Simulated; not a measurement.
# CrClO: the spin model worked by hand

Given the computed couplings of CrClO, work out by hand what they imply, and check the program's own numbers.

Program: an electronic-structure code. Level of theory: PBEsol with U = 2.1 eV on Cr d; plane-wave spin-polarised DFT, collinear, default PAW files, exchange couplings from one run's states. Results are calculated unless marked as measured.

In doubt: couplings from runs with rigid moments are approximate, which bears on exchange couplings and what follows from them.

### 1. Starting point

The structure is orthorhombic, space group Pmmn (No. 59). The conventional cell has a = 3.190 Å, b = 3.867 Å, c = 7.952 Å, α = 90.00°, β = 90.00°, γ = 90.00°. Cr has 4 O at 1.98 to 2.03 Å and 2 Cl at 2.32 Å nearest. Cl has 2 Cr at 2.32 Å nearest. Nearest to O lie 4 Cr at 1.98 to 2.03 Å. Farther neighbours and most contacts between anions are not listed.

### 2. The couplings

input.yaml

```yaml
crystal:
  lattice:
    - [3.19007562, 0.0, 0.0]
    - [0.0, 3.86656054, 0.0]
    - [0.0, 0.0, 7.95246044]
  atoms:
    - { symbol: Cr, position: [0.0, 0.0, 0.10604032], spin: 2.5 }
    - { symbol: Cr, position: [0.5, 0.5, 0.89395968], spin: 2.5 }
    - { symbol: Cl, position: [0.0, 0.5, 0.68142194] }
    - { symbol: Cl, position: [0.5, 0.0, 0.31857806] }
    - { symbol: O, position: [0.5, 0.0, 0.9478179] }
    - { symbol: O, position: [0.0, 0.5, 0.0521821] }
magnetization:
  spin_polarized: true
kpoints:
  mp_grid: { grid: [10, 8, 4] }
  band_path:
    path:
      - [0.0, 0.0, 0.0]
      - [0.5, 0.0, 0.0]
      - [0.5, 0.5, 0.0]
      - [0.0, 0.5, 0.0]
      - [0.0, 0.0, 0.0]
      - [0.0, 0.0, 0.5]
      - [0.5, 0.0, 0.5]
    npoints: 11
hamiltonian:
  xc: pbesol
  hubbard:
    sites: [{ species: Cr, l: d, u_eff: 2.1, starting_ns: occupation_matrices }]
    projectors: ortho-atomic
scf:
  occupations: { method: fermi_dirac, width: 0.1 }
  lower_state_search: "off"
output:
  write_bands: true
  eigenstates:
    nscf_kmesh: { grid: [12, 10, 6] }
    top_band: c54
    exchange_couplings: { magnetic: [{ species: Cr }] }
checkpoint:
  read: ground.run
```

Started as:

```console
$ dft run input.yaml --threads 4 --pin off --max-ram 8192MiB --backend cpu --events-out ev --progress --plain --runs-dir out
```

Numbers of over 12 decimals in the logs are rounded to 6 here.

What it wrote:

```text
[...]
k-point 0 ↑: bands = [... 23 lower, 3.8667, 4.3836, 4.4902, 4.6467, 5.0848, 5.8105, 6.1629, 7.7250, ... 5 higher]
  k-point 1 ↑: bands = [... 23 lower, 3.9032, 4.3954, 4.4902, 4.6113, 5.0795, 5.7304, 6.2317, 7.6806, ... 5 higher]
  k-point 2 ↑: bands = [... 23 lower, 3.9433, 4.4030, 4.4902, 4.5722, 5.0750, 5.6667, 6.2836, 7.6449, ... 5 higher]
  k-point 89 ↓: bands = [... 23 lower, 3.9717, 9.1802, 9.1802, 9.5346, 9.5346, 9.8967, 9.8967, 10.2131, ... 5 higher]
Occupation matrices written to <dir>
[key lines of the parts left out:]
SCF converged after 12 iterations
Magnetization: 6.0000 μB (30.0000 up, 24.0000 down)
Free energy (F): -9943.513524 eV
Fermi energy:    6.835339 eV
```

Elapsed: 16 min, on 4 threads of Intel Xeon Platinum 8488C (Sapphire Rapids), shared host; peak memory 3.1 GiB; 65 min of CPU time.

This run about the ferromagnetic state, at constrained moments, gave the couplings below. The convention is E = −Σ J_ij e_i·e_j over ordered pairs of unit vectors, so every pair counts twice and J > 0 favours parallel moments. The Cr atoms that carry the moments see the same couplings, so one of them stands for all; s is +1 for neighbours whose moment is parallel in this state and −1 for opposed ones.

| distance (Å) | neighbours z | s | J (meV) |
| --- | --- | --- | --- |
| 3.02 | 4 | +1 | 2.47 |
| 3.19 | 2 | +1 | 1.2 |
| 3.87 | 2 | +1 | 7.3 |
| 5.01 | 4 | +1 | 0.0152 |
| 5.43 | 4 | +1 | 0.00439 |
| 6.25 | 4 | +1 | 0.0149 |
| 6.38 | 2 | +1 | -0.346 |

Shells beyond 6.38 Å are left out: from this cut on the running sum stays, over the next shells, within 2.5 % of the sum out to 11.6 Å, so closeness to the program's value is partly built in; the exercise shows the formula.

### 3. Mean-field temperature

Replace the neighbours of one spin by their thermal mean, ⟨e_j⟩ = s_j m ẑ. Since each pair enters the energy twice, the spin feels E = −h e_z with h = 2 J₀ m and J₀ = Σ z s J. A classical unit vector in this field has m = L(h/k_BT), and the Langevin function starts as L(x) ≈ x/3. A solution with m ≠ 0 first appears where 2 J₀/(3 k_BT) = 1.

| distance (Å) | z × s × J | term (meV) | running J₀ (meV) | 2 J₀/3k_B (K) |
| --- | --- | --- | --- | --- |
| 3.02 | 4 × (+1) × (2.47) | 9.88 | 9.88 | 76.4 |
| 3.19 | 2 × (+1) × (1.2) | 2.4 | 12.3 | 95.0 |
| 3.87 | 2 × (+1) × (7.3) | 14.6 | 26.9 | 208 |
| 5.01 | 4 × (+1) × (0.0152) | 0.0608 | 26.9 | 208 |
| 5.43 | 4 × (+1) × (0.00439) | 0.0176 | 27.0 | 209 |
| 6.25 | 4 × (+1) × (0.0149) | 0.0596 | 27.0 | 209 |
| 6.38 | 2 × (+1) × (-0.346) | -0.692 | 26.3 | 204 |

With k_B = 0.08617 meV/K: T = 2 × 26.33 / (3 × 0.08617) = 204 K. The program, summing all shells, gives 203 K.

### 4. A check against total energies

The energy of a collinear order is −Σ z s J a spin, with the signs s of that order. Summed by program over every pair out to 11.6 Å, against the free energies of self-consistent runs at a smearing of 0.1 eV (meV a magnetic atom, above «ferro ++»; q in fractions of the reciprocal vectors of the smallest cell):

| typed order | from the couplings | self-consistent | largest moment (μB) |
| --- | --- | --- | --- |
| antiferro q=(1/2,0,0) +−+− | 15.0 | 12.1 | 2.43 |
| antiferro +− | 20.1 | 17.1 | 2.42 |
| antiferro q=(0,1/2,0) +−+− | 39.3 | 36.6 | 2.41 |
| antiferro q=(1/2,1/2,0) +−+− | 44.1 | 39.7 | 2.40 |

### 5. Summary of results

| Item | Value |
| --- | --- |
| J₀ from the table | 26.3 meV |
| mean-field temperature by hand | 204 K |
| mean-field temperature of the program | 203 K |

The table gives J₀ = 26.3 meV and a mean-field temperature of 204 K, 0.48 % from the program's value. Summed by distance, the neighbours at 3.87 Å support the order most, with 14.6 meV. The couplings miss the energies of the other orders by up to 24 %; leaving out the last 1 Å of pairs moves the sums by up to 0.0333 meV. Fluctuations lower the estimate: 75.5 K by Tyablikov, against 203 K in mean field.

**Limits.** In sibling runs with other settings (the kind of rotation and doping; 7 of 7 at rigid moments) the mean-field temperature, where this order stays the lowest by its couplings, runs from 200 to 472 K. This exercise is set only for crystals whose listed pairs give the program's mean-field value within 4 %, so that agreement is no test of the method. Temperatures are for classical spins of fixed length. The cell is a computed entry of a database, at its computed volume; whether it is the phase that this substance takes at low temperature was not checked, so the results belong to this structure alone. Left out of this account: 2 Monte Carlo runs that failed a check (kept pairs that miss the full mean field or do not join the spins in all directions, a cold end out of equilibrium, or a doubtful anisotropy). The program's own search for lower states was off in the run that this rests on.

[Logs and program files are shortened in this print: banners, set-up blocks, solver, clock and traceback lines can be left out without a mark of their own.]

[Logs are printed without paths, hosts, clocks, repeated set-up lines and the standing remarks that a program may print on its own settings, such as how far it seeks lower states.]

[Hosts, paths, dates, database ids (printed as entryN), source tags and the programs' standing remarks are cut or masked in the printed files.]

[Where a cell is said to come from a database of computed structures, the database is the Materials Project.]
